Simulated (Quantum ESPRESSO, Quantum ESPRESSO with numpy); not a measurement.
# Band extrema and thermoelectric coefficients of MgO (Periclase)

Wanted: the gap, valleys, effective masses and constant-relaxation-time transport of MgO (Periclase).

Main program and level: Quantum ESPRESSO 7.5; DFT PBEsol, scalar-relativistic, plane waves, PseudoDojo norm-conserving pseudopotentials.

**What experiment says.**

For MgO, rocksalt (bulk crystal), “Electronic structure of alkaline earth and post-transition metal oxides” (2009, arxiv:0908.1581) quotes earlier work: band gap (literature experimental gap) 7.83 eV [Literature value based on experiment; other listed experimental values range from 7.7 to …].

This is a report of a sequence of runs, with most program output left out.

The database entry behind the starting cell differs from later determinations by our own check (about 0.1 % long), so it need not match the best structure at ambient conditions.

### Step 1. Set-up

Symmetry: Fm-3m, No. 225, cubic system. Conventional cell: a = 4.217 Å, b = 4.217 Å, c = 4.217 Å, α = 90.00°, β = 90.00°, γ = 90.00°. Nearest to Mg lie 6 O at 2.11 Å. O has 6 Mg at 2.11 Å nearest. Farther neighbours and most contacts between anions are not listed.

### Step 2. A first look on a coarse mesh

A cheap first run: it tells metal from semiconductor and sets the mesh and the occupations of what follows.

probe.in

```
&CONTROL
  calculation = 'scf'
  prefix      = 'x'
  outdir      = './tmp'
  pseudo_dir  = './pseudo'
  tprnfor     = .true.
  tstress     = .true.
  verbosity   = 'high'
/
&SYSTEM
  ibrav       = 0
  nat         = 2
  ntyp        = 2
  ecutwfc     = 84.0
  occupations = 'smearing'
  smearing    = 'gaussian'
  degauss     = 0.01
/
&ELECTRONS
  conv_thr         = 1.0d-07
  mixing_beta      = 0.7
  electron_maxstep = 100
/
ATOMIC_SPECIES
 Mg     24.3050  Mg.upf
 O      15.9990  O.upf
CELL_PARAMETERS angstrom
     0.000000000    2.108500000    2.108500000
     2.108500000    0.000000000    2.108500000
     2.108500000    2.108500000    0.000000000
ATOMIC_POSITIONS crystal
 Mg     0.000000000   0.000000000   0.000000000
 O      0.500000000   0.500000000   0.500000000
K_POINTS automatic
 8 8 8 0 0 0
```

On the command line:

```
OMP_NUM_THREADS=1 mpirun -n 8 pw.x -nk 8 -in probe.in > probe.out
```

Elapsed: 1.7 s, on 8 MPI ranks of Arm Neoverse V2, shared host; peak memory 0.08 GiB; 13 s of CPU time.

This step gave:

| Property | Result |
| --- | --- |
| free energy | -2065.6733 eV |
| energy per atom | -1032.8366 eV |
| volume per atom | 9.374 Å³ |
| pressure | -0.4190 GPa |
| gap on the ground-state mesh | 4.630 eV |

The cell starts near rest (-0.4 GPa), and the mesh shows a gap of 4.63 eV.

### Step 3. Ground state

The self-consistent density of the unstrained cell, on which its band runs build.

scf.in, as its differences from probe.in of step 2:

```diff
@@ -7,3 +7,2 @@
   tstress     = .true.
-  verbosity   = 'high'
 /
@@ -14,8 +13,7 @@
   ecutwfc     = 84.0
-  occupations = 'smearing'
-  smearing    = 'gaussian'
-  degauss     = 0.01
+  occupations = 'fixed'
+  nbnd        = 10
 /
 &ELECTRONS
-  conv_thr         = 1.0d-07
+  conv_thr         = 1.0d-12
   mixing_beta      = 0.7
@@ -34,2 +32,2 @@
 K_POINTS automatic
- 8 8 8 0 0 0
+ 10 10 10 0 0 0
```

On the command line:

```
OMP_NUM_THREADS=1 mpirun -n 8 pw.x -nk 8 -in scf.in > scf.out
```

It took 2.6 s on 8 MPI ranks; peak memory 0.08 GiB.

Numbers from this step:

```
energy per atom              : -1032.8367 eV
pressure                     : -0.391 GPa
gap on the ground-state mesh : 4.631 eV
```

At this level the gap is 4.63 eV on the k-mesh of the self-consistent run, which can miss the band edges.

### Step 4. Band mesh and path

A mesh of 24×24×24 points at fixed density shows where the extrema lie and feeds the interpolation.

nscf.in

```
&CONTROL
  verbosity = 'high'
  calculation = 'nscf'
  prefix      = 'x'
  outdir      = './tmp'
  pseudo_dir  = './pseudo'
/
&SYSTEM
  nbnd = 16
  ibrav       = 0
  nat         = 2
  ntyp        = 2
  ecutwfc     = 84.0
  occupations = 'fixed'
/
&ELECTRONS
  diago_full_acc = .true.
  diago_thr_init = 1.0d-9
  conv_thr         = 1.0d-12
  mixing_beta      = 0.7
  electron_maxstep = 100
/
ATOMIC_SPECIES
 Mg     24.3050  Mg.upf
 O      15.9990  O.upf
CELL_PARAMETERS angstrom
     0.000000000    2.108500000    2.108500000
     2.108500000    0.000000000    2.108500000
     2.108500000    2.108500000    0.000000000
ATOMIC_POSITIONS crystal
 Mg     0.000000000   0.000000000   0.000000000
 O      0.500000000   0.500000000   0.500000000
K_POINTS automatic
 24 24 24 0 0 0
```

On the command line:

```
OMP_NUM_THREADS=1 mpirun -n 8 pw.x -nk 8 -in nscf.in > nscf.out
```

Wall time 9.6 s (8 MPI ranks); peak memory 0.08 GiB.

This step gave:

| Property | Result |
| --- | --- |
| gap on the band mesh | 4.631 eV |

### Step 5. Effective masses

The curvature is taken from levels at small steps around each extremum, in 13 directions and at two step lengths.

bands.in, as its differences from nscf.in of step 4:

```diff
@@ -2,3 +2,3 @@
   verbosity = 'high'
-  calculation = 'nscf'
+  calculation = 'bands'
   prefix      = 'x'
@@ -32,3 +32,12 @@
  O      0.500000000   0.500000000   0.500000000
-K_POINTS automatic
- 24 24 24 0 0 0
+K_POINTS crystal
+ 106
+   0.000000000  0.000000000  0.000000000 1
+   0.000000000  0.002684626  0.002684626 1
+   0.002684626  0.000000000  0.002684626 1
+   0.002684626  0.002684626  0.000000000 1
+   0.001898317  0.001898317  0.003796634 1
+  -0.001898317  0.001898317  0.000000000 1
+   0.001898317  0.003796634  0.001898317 1
+  -0.001898317  0.000000000  0.001898317 1
+      [... 98 more points cut here ...]
```

On the command line:

```
OMP_NUM_THREADS=1 mpirun -n 8 pw.x -nk 8 -in bands.in > bands.out
```

Run time: 3.2 s. Hardware: 8 MPI ranks; peak memory 0.09 GiB.

This step gave:

* gap: 4.631 eV
* least direct gap at the extrema: 4.631 eV

Principal masses from central differences at 0.008 and 0.03 1/Å; none where several bands meet, where no mass tensor could be fitted or where the gap at the point is too small for a parabola; 0.04 and 0.08 1/Å away from Γ, extrapolated to zero step, since the plane-wave count jumps with k. Band extrema:

```csv
band,point,k1,k2,k3,valleys in the zone,degeneracy,E - E_VBM (eV),direct gap there (eV),m1 (m_e),m2 (m_e),m3 (m_e),DOS mass of one valley (m_e),conductivity mass (m_e),non-parabolicity (1/eV)
conduction,Γ,0,0,0,1,1,4.631,4.631,0.343,0.343,0.343,0.343,0.343,-
valence,Γ,0,0,0,1,3,0,4.631,-,-,-,-,-,-
```

Cartesian directions of the cell. Directional masses, by row:

```csv
band,point,branch from the edge,offset from the edge (eV),m along 100 (m_e),m along 010 (m_e),m along 001 (m_e),m along 110 (m_e),m along 101 (m_e),m along 011 (m_e),m along 111 (m_e)
conduction,Γ,1,0,0.343,0.343,0.343,0.343,0.343,0.343,0.343
valence,Γ,1,0,2.1,2.1,2.1,5.83,5.83,5.83,3.66
valence,Γ,2,0,2.1,2.1,2.1,2.09,2.09,2.09,3.66
valence,Γ,3,0,0.385,0.385,0.385,0.345,0.345,0.345,0.333
```

The band alignment (eV, zero at the valence-band maximum):

```csv
,energy (eV)
conduction Γ,4.63
valence Γ,0.00
valence Γ,0.00
valence Γ,0.00
```

The refined gap is 4.631 eV, within a few meV of the value on the ground-state mesh. The valence top is threefold here, which spin–orbit coupling would split.

### Step 6. Transport from the interpolated bands

The bands are interpolated by star functions and summed on a fine mesh. With rigid bands and one relaxation time τ, the Seebeck coefficient is free of τ and the conductivities scale with it.

This step: DFT PBEsol, scalar-relativistic, plane waves, PseudoDojo norm-conserving pseudopotentials (Quantum ESPRESSO with numpy post-processing).

Numbers from this step:

```
hole density-of-states mass at 300 K     : 5.22 m_e, all valleys
electron density-of-states mass at 300 K : 0.352 m_e, all valleys; rough where light
gap used                                 : 4.631 eV
```

Rigid bands, constant relaxation time; rows that the mesh does not resolve are left out; x, y and z agree. Transport, by row, the first 40 of 46 rows:

```csv
T (K),"doping (cm^-3, + holes)",mu - E_VBM (eV),S x (uV/K),sigma/tau x (1/(Ω m s)),kappa_e/tau x (W/(m K s)),S² sigma/tau x (W/(m K² s)),"R_H, B along z (cm³/C)",Lorenz number (1e-8 V²/K²),conductivity mass (m_e),minority/majority carriers,mean S with tau ~ 1/DOS (uV/K)
300,-1.00e21,5.499,-11.9,5.61e19,4.13e14,7.90e9,-0.00625,2.45,0.502,1.30e-93,-2.9
300,-3.00e20,5.059,-25.2,2.02e19,1.47e14,1.28e10,-0.0208,2.42,0.418,1.00e-85,-8.7
300,-1.00e20,4.845,-48.8,7.37e18,5.16e13,1.76e10,-0.0624,2.34,0.382,1.20e-81,-31.1
300,-3.00e19,4.724,-100.4,2.34e18,1.50e13,2.35e10,-0.208,2.14,0.362,4.40e-79,-69.9
300,-3.00e18,4.621,-266.3,2.38e17,1.35e12,1.69e10,-2.09,1.88,0.355,2.30e-76,-224.9
300,-1.00e18,4.59,-358.2,7.95e16,4.42e11,1.02e10,-6.26,1.85,0.355,2.40e-75,-315.1
300,-1.00e17,4.528,-555.3,7.95e15,4.39e10,2.45e9,-62.6,1.84,0.355,2.50e-73,-511.5
300,1.00e17,0.2069,908.7,1.24e15,6.86e9,1.03e9,80.5,1.84,2.27,2.50e-73,862.4
300,1.00e18,0.1474,710.3,1.24e16,6.86e10,6.28e9,8.05,1.84,2.27,2.50e-75,664.1
300,3.00e18,0.1189,615.7,3.73e16,2.06e11,1.41e10,2.68,1.84,2.27,2.80e-76,569.5
300,1.00e19,0.0876,512.1,1.24e17,6.87e11,3.26e10,0.805,1.84,2.26,2.50e-77,466
300,3.00e19,0.0586,417.9,3.73e17,2.07e12,6.52e10,0.268,1.85,2.26,2.70e-78,372.2
300,1.00e20,0.0254,315.7,1.24e18,6.96e12,1.24e11,0.0801,1.86,2.26,2.30e-79,271.3
300,3.00e20,-0.0087,225.3,3.74e18,2.15e13,1.90e11,0.0265,1.91,2.26,2.00e-80,184
300,1.00e21,-0.0592,136.2,1.24e19,7.63e13,2.30e11,0.00781,2.05,2.27,8.60e-82,100.8
600,-1.00e21,5.495,-24.4,5.61e19,8.12e14,3.34e10,-0.00624,2.41,0.503,6.10e-47,-7.9
600,-3.00e20,5.053,-49.6,2.01e19,2.80e14,4.94e10,-0.0208,2.33,0.421,1.00e-42,-22.6
600,-1.00e20,4.834,-93.7,7.27e18,9.45e13,6.39e10,-0.0625,2.17,0.388,2.20e-40,-61.6
600,-3.00e19,4.701,-169,2.28e18,2.70e13,6.50e10,-0.208,1.98,0.371,9.50e-39,-129
600,-1.00e19,4.621,-253.8,7.69e17,8.71e12,4.95e10,-0.625,1.89,0.366,1.30e-37,-209.8
600,-3.00e18,4.551,-353.9,2.32e17,2.57e12,2.90e10,-2.08,1.85,0.365,1.70e-36,-308.2
600,-1.00e18,4.492,-447.5,7.74e16,8.54e11,1.55e10,-6.25,1.84,0.364,1.60e-35,-401.3
600,-1.00e17,4.372,-645.4,7.74e15,8.52e10,3.22e9,-62.5,1.84,0.364,1.70e-33,-599
600,1.00e17,0.4694,999.7,1.22e15,1.38e10,1.22e9,77,1.88,2.3,1.70e-33,950.3
600,1.00e18,0.3504,801.3,1.22e16,1.38e11,7.85e9,7.7,1.88,2.3,1.70e-35,751.9
600,3.00e18,0.2935,706.7,3.67e16,4.14e11,1.83e10,2.56,1.88,2.3,1.90e-36,657.2
600,1.00e19,0.2311,603,1.22e17,1.38e12,4.45e10,0.769,1.88,2.3,1.70e-37,553.6
600,3.00e19,0.1739,508.5,3.67e17,4.15e12,9.49e10,0.256,1.88,2.3,1.80e-38,459.2
600,1.00e20,0.1103,405.4,1.22e18,1.39e13,2.01e11,0.0768,1.89,2.31,1.60e-39,356.4
600,3.00e20,0.0495,312.5,3.66e18,4.20e13,3.58e11,0.0255,1.91,2.31,1.70e-40,264.3
600,1.00e21,-0.0264,215,1.21e19,1.44e14,5.61e11,0.00757,1.97,2.32,1.10e-41,169.1
900,-3.00e20,5.043,-73,1.98e19,3.98e14,1.06e11,-0.0209,2.23,0.426,3.20e-28,-37.4
900,-1.00e20,4.816,-130.9,7.13e18,1.32e14,1.22e11,-0.0626,2.05,0.395,1.80e-26,-89.5
900,-3.00e19,4.663,-216.7,2.22e18,3.82e13,1.04e11,-0.209,1.92,0.382,4.30e-25,-170.9
900,-1.00e19,4.56,-305.5,7.47e17,1.25e13,6.97e10,-0.626,1.86,0.377,4.90e-24,-257.7
900,-3.00e18,4.46,-407.2,2.25e17,3.73e12,3.73e10,-2.09,1.84,0.376,5.90e-23,-358.5
900,-1.00e18,4.373,-501.2,7.50e16,1.24e12,1.89e10,-6.26,1.84,0.376,5.40e-22,-452.3
900,-1.00e17,4.193,-699.4,7.51e15,1.24e11,3.67e9,-62.6,1.83,0.375,5.50e-20,-650.3
900,1.00e17,0.7539,1056,1.20e15,2.05e10,1.33e9,73.9,1.91,2.36,5.50e-20,1002
900,1.00e18,0.5753,857.6,1.20e16,2.05e11,8.79e9,7.39,1.91,2.36,5.50e-22,803.1
```

Mean of the diagonal. Table of Seebeck coefficient by p-type doping:

```csv
p-type doping (cm^-3),300 K (μV/K),600 K (μV/K),900 K (μV/K)
1.0e17,909,1000,1056
1.0e18,710,801,858
3.0e18,616,707,763
1.0e19,512,603,659
3.0e19,418,508,565
1.0e20,316,405,461
3.0e20,225,312,368
1.0e21,136,215,268
```

Table of density of states by energy, zero at the valence-band maximum; read off at these points:

```csv
energy (eV),density of states (states/eV/cell)
-1.500,1.59
-1.250,2.50
-1.000,2.65
-0.750,2.85
-0.660,2.94
-0.500,1.65
-0.250,0.902
0.000,0.102
0.250,0
0.500,0
0.750,0
1.000,0
1.250,0
1.500,0
1.750,0
2.000,0
2.250,0
2.500,0
2.750,0
3.000,0
3.250,0
3.500,0
3.750,0
4.000,0
4.250,0
4.500,0
4.750,0.00925
5.000,0.0195
5.250,0.0295
5.500,0.038
5.750,0.0502
6.000,0.0665
```

Settings: bands on 24×24×24 points, 2526 star functions (5 a point), sums on 120×120×120; no shift of the gap.

The thermal density-of-states mass of electrons, 0.35 mₑ, agrees with 0.34 mₑ from the curvature and the valley count.

### Step 7. Outcome

| Property | Result |
| --- | --- |
| gap | 4.631 eV, direct |
| valence-band maximum | Γ |
| conduction-band minimum | Γ |
| electron masses (mₑ) | 0.343, 0.343, 0.343 |
| hole masses along [100], from the top branch down (mₑ) | 2.1, 2.1, 0.385 |
| hole masses along [111], from the top branch down (mₑ) | 3.66, 3.66, 0.333 |
| Seebeck coefficient at 300 K, p-type 1e19 cm⁻³ (x, y, z) | 512, 512, 512 µV/K |

In words: MgO (Periclase) has a direct gap of 4.63 eV at this level, from Γ to Γ, with conductivity masses of 0.34 mₑ (from the curvature) for electrons and 2.3 mₑ (thermal average) for holes. The conduction valley is nearly isotropic. The valence top is 3-fold degenerate, so holes have several branches whose masses depend on direction. At 1e20 cm⁻³ and 300 K the power factor over τ is larger for holes, by a factor of 7.0; equal relaxation times are assumed, which favours heavy bands. Between 1e17 and 1e18 cm⁻³ the Seebeck coefficient of holes falls by 198 µV/K, the (k/e) ln 10 = 198 µV/K a decade of a non-degenerate gas. Semilocal functionals usually give gaps that are too small, and light masses that are too light along with them. Without spin–orbit coupling the valence top is threefold; the coupling would split off one band and change the heavy-hole masses.

Calculation against experiment:

| quantity | measured | PBEsol PseudoDojo norm-conserving, Quantum ESPRESSO |
| --- | --- | --- |
| band gap (least gap) (eV) | 7.83 | 4.63 (-3.20 eV) |

Measured values from arxiv:0908.1581 (2009).

**Verdict.** The band gap is off by -3.20 eV: a clear miss. Local and semilocal functionals usually give gaps below the measured ones. Zero-point and thermal motion shift the measured gap.

[Launcher and loader lines and one remark on files are left out of these logs.]

[Logs are printed without paths, hosts, clocks, repeated set-up lines and the standing remarks that a program may print on its own settings, such as how far it seeks lower states.]

[Hosts, paths, dates, database ids (printed as entryN), source tags and the programs' standing remarks are cut or masked in the printed files.]
